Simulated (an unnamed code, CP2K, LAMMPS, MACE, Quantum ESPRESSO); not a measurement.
# How stiff is a relaxed frame of amorphous poly(vinyl fluoride) (as short chains C16F7H27) from 300 K (100 atoms)? Programs compared

How stiff is a relaxed frame of amorphous poly(vinyl fluoride) (as short chains C16F7H27) from 300 K (100 atoms) under an even change of volume, and do other programs and learned potentials give the same pressure and slope as plane waves?

Results are calculated, not measured.

## Step 1: The structure

The cell holds 100 atoms (32 C, 14 F and 54 H), with edges of 9.66, 9.66 and 9.66 Å. Recipe: 2 poly(vinyl fluoride) chains of 7 units with methyl end groups placed at random, at 1.3 g/cm³; overlaps pushed apart, then 20 ps at 800 K with MMFF94 bonds, angles, torsions, charges and radii (Halgren, J. Comput. Chem. 17, 490 (1996)) in harmonic and 12-6 forms. Snapshot after 30 ps at 300 K and fixed volume. Then the atoms were relaxed with MACE MPA-0 medium in the fixed cell. Then the atoms were relaxed with CP2K double zeta, PBE+D3(BJ).

Bonds by pair of elements; cutoffs follow the first minimum of g(r), held within bounds set by covalent radii, and pairs that aren't listed don't count as bonded:

| pair A-B | cutoff (Å) | bonds | mean length (Å) | spread (Å) | shortest (Å) | B about A | A about B |
| --- | --- | --- | --- | --- | --- | --- | --- |
| H-C | 1.34 | 54 | 1.10 | 0.002 | 1.09 | 1 | 1.69 |
| C-C | 1.85 | 30 | 1.52 | 0.006 | 1.52 | 1.88 | 1.88 |
| C-F | 1.62 | 14 | 1.44 | 0.008 | 1.43 | 0.438 | 1 |

## Step 2: The reference input

Quantum ESPRESSO 7.5: Kohn-Sham DFT, PBE+D3(BJ), PseudoDojo 0.4.1 standard norm-conserving pseudopotentials, plane waves. Its input, pw.in, for the unchanged cell:

```
&control
  calculation = 'scf'
  pseudo_dir = './pseudo'
  outdir = './tmp'
  disk_io = 'none'
  tprnfor = .true.
  tstress = .true.
/
&system
  ibrav = 0
  nat = 100
  ntyp = 3
  ecutwfc = 90
  ecutrho = 360
  nosym = .true.
  occupations = 'smearing'
  smearing = 'fd'
  degauss = 0.003675
  vdw_corr = 'dft-d3'
  dftd3_version = 4
  dftd3_threebody = .false.
/
&electrons
  conv_thr = 5.0e-07
  electron_maxstep = 100
  mixing_beta = 0.4
  mixing_mode = 'plain'
  diagonalization = 'david'
/
ATOMIC_SPECIES
C 12.011 C.upf
F 18.998 F.upf
H 1.008 H.upf
CELL_PARAMETERS angstrom
9.65568 0.00000 0.00000
0.00000 9.65568 0.00000
0.00000 0.00000 9.65568
ATOMIC_POSITIONS crystal
C 0.83240 0.36133 0.28277
C 0.81632 0.51600 0.31446
C 0.94985 0.59685 0.29376
F 0.05444 0.53923 0.38291
[... 94 atom lines left out ...]
H 0.66750 0.02707 0.46525
H 0.65948 0.92090 0.61465
K_POINTS gamma
```

```console
$ OMP_NUM_THREADS=1 mpirun -np 4 pw.x -in pw.in > output.txt
```

The job ended after 81 s (4 MPI ranks of Arm Neoverse V2, shared host; peak memory 1.7 GiB; 5.4 min of CPU time).

It converged with an r.m.s. force component of 0.098 eV/Å and a pressure of -0.58 GPa.

## Step 3: The levels

Every level solves the same cells as single points. CPU time is summed over a level's finished runs, on a host shared with the other runs, so it is rough; the force column is the median over cells of the r.m.s. difference of force components from the reference.

```
            level              basis or training data  k-points  runs finished  CPU time  peak memory (GiB)  force difference (meV/Å)
   QE, PBE+D3(BJ)              plane waves, 90/360 Ry         Γ         5 of 5    25 min                1.8                 reference
MACE MPA-0 medium  trained on PBE(+U) plane-wave data         -         5 of 5         -                  -                       105
```

The reference's own r.m.s. force component runs from 83 to 98 meV/Å over these cells.

## Step 4: Pressure against volume

The cell is scaled evenly, and at each volume CP2K double zeta, PBE+D3(BJ) relaxes the atoms again before the single points. The unchanged volume is 9.002 Å³ an atom. Pressures in GPa:

| level | -6 % | -3 % | 0 | +3 % | +6 % |
| --- | --- | --- | --- | --- | --- |
| QE, PBE+D3(BJ) | 0.14 | -0.04 | -0.58 | -0.62 | -0.85 |
| MACE MPA-0 medium | 3.55 | 3.05 | 2.23 | 1.92 | 1.49 |

Energy less that of the unchanged cell at the same level, in meV an atom:

| level | -6 % | -3 % | +3 % | +6 % |
| --- | --- | --- | --- | --- |
| QE, PBE+D3(BJ) | 2.18 | 0.67 | 0.11 | -0.25 |
| MACE MPA-0 medium | 10.16 | 4.54 | -3.69 | -6.43 |

## Step 5: Moduli

From the three volumes nearest the unchanged one: B from the slope of pressure against ln V and from the curvature of the energy, the pressure that the slope of the energy implies, and the volume change at which the printed pressure crosses zero (a dash if it doesn't within the range).

| level | B from pressures (GPa) | B from energies (GPa) | printed pressure (GPa) | pressure from energies (GPa) | zero pressure at (%) |
| --- | --- | --- | --- | --- | --- |
| QE, PBE+D3(BJ) | 9.8 | 15.4 | -0.58 | 0.17 | -3.6 |
| MACE MPA-0 medium | 19.0 | 16.8 | 2.23 | 2.44 | - |

As a check by hand on the reference: from -3 to +3 % the pressure falls by 0.59 GPa while ln V grows by 0.0600, a ratio of 9.8 GPa.

Gap between the highest filled and the lowest empty level on the runs' k-points, in eV:

| level | -6 % | -3 % | 0 | +3 % | +6 % |
| --- | --- | --- | --- | --- | --- |
| QE, PBE+D3(BJ) | 6.59 | 6.53 | 6.47 | 6.45 | 6.42 |

## Step 6: Outcome

The plane-wave reference (PBE+D3(BJ)) gives a bulk modulus of 9.8 GPa from its pressures, at a volume where its pressure is -0.58 GPa; that pressure crosses zero at -3.6 %. Learned potentials: MACE MPA-0 medium 19.0 GPa (+93 %); its pressure lies +2.82 GPa from the reference's. Moduli from the energies run from 15 to 17 GPa and part from those from pressures by as much as +57 % (QE, PBE+D3(BJ)); they rest on small differences of energy, and for levels other than CP2K double zeta, PBE+D3(BJ) they hold the work of leftover forces.

The learned potentials carry no dispersion term, which the reference has. The reference's gap falls as the cell grows, from 6.59 eV at -6 % to 6.42 eV at +6 %.

Caveats: The atoms follow CP2K double zeta, PBE+D3(BJ), not each level's own minimum, so these moduli only approach relaxed ones and hang on that choice. Three points at finite strain give rough moduli, at the given volume rather than at zero pressure. Pressures at a fixed plane-wave cutoff or in a small atom-centred basis hold some basis error. The reference samples only Γ, in a cell whose shortest periodic width is 10 Å. The reference isn't exact: its cutoffs and mesh weren't converged further here. Where levels are smeared, the DFT runs use Fermi–Dirac occupations at 580 K (0.05 eV), and energies are free energies.

[Logs are printed without paths, hosts, clocks, repeated set-up lines and the standing remarks that a program may print on its own settings, such as how far it seeks lower states.]

[Hosts, paths, dates, database ids (printed as entryN), source tags and the programs' standing remarks are cut or masked in the printed files.]

[The MMFF94 radii named for the starting cell were scaled by 0.96; in molecules described by MMFF94, hydrogen bound to N, O or S took a small fixed 12-6 site in their place.]
